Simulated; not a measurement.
```cif
data_scs
_symmetry_space_group_name_H-M 'Fm-3m'
_symmetry_Int_Tables_number 225
_cell_length_a 5.1464
_cell_length_b 5.1464
_cell_length_c 5.1464
_cell_angle_alpha 90.000
_cell_angle_beta 90.000
_cell_angle_gamma 90.000
_cell_volume 136.30
loop_
_atom_site_label
_atom_site_type_symbol
_atom_site_symmetry_multiplicity
_atom_site_Wyckoff_symbol
_atom_site_fract_x
_atom_site_fract_y
_atom_site_fract_z
_atom_site_occupancy
Sc1 Sc 4 b 0.50000 0.00000 0.00000 1
S1 S 4 a 0.00000 0.00000 0.00000 1
_calc_subject 'ScS (Fm-3m): phonon-mediated transition temperature'
_calc_method 'DFT PBEsol, scalar-relativistic, plane waves, PAW'
_calc_program 'unnamed code'
_calc_settings_of_one_run 'cutoff 420 eV, 12×12×12 k-mesh, Methfessel-Paxton occupations, smearing width 0.2 eV, 20×20×20 scattering mesh, 4×4×4 q-mesh'
_calc_cost '6 runs, 4.9 min in all on 4 threads of Intel Xeon Platinum 8559C (Emerald Rapids), shared host (the runs of this entry)'
_calc_notes 'This run has no spin polarisation although its electron count is odd. By the run’s own test λ is not converged in the fine mesh: it moves by 3 % between the two finest. The run’s transport test calls it not converged in the mesh; ρ(300 K) moves by 2 % in the component that moves most. μ* is a typed number, phonons are harmonic, and spin fluctuations are left out; at μ* = 0.13 McMillan’s formula turns 1 % in λ into about 2.6 % in Tc.'
_calc_meshes 'q 4×4×4, k 12×12×12, scattering 20×20×20'
_calc_coupling_constant_lambda '0.747'
_calc_log_mean_phonon_energy_omega_log '17.9 meV'
_calc_allen_dynes_tc_at_mu_star_0p1 '8.77 K'
_calc_allen_dynes_tc_at_mu_star_0p13 '6.87 K'
_calc_anisotropic_eliashberg_tc_at_mu_star_0p1 '8.85 K'
_calc_anisotropic_eliashberg_tc_at_mu_star_0p13 '6.92 K'
```

[Logs are printed without paths, hosts, clocks, repeated set-up lines and the standing remarks that a program may print on its own settings, such as how far it seeks lower states.]

[Hosts, paths, dates, database ids (printed as entryN), source tags and the programs' standing remarks are cut or masked in the printed files.]
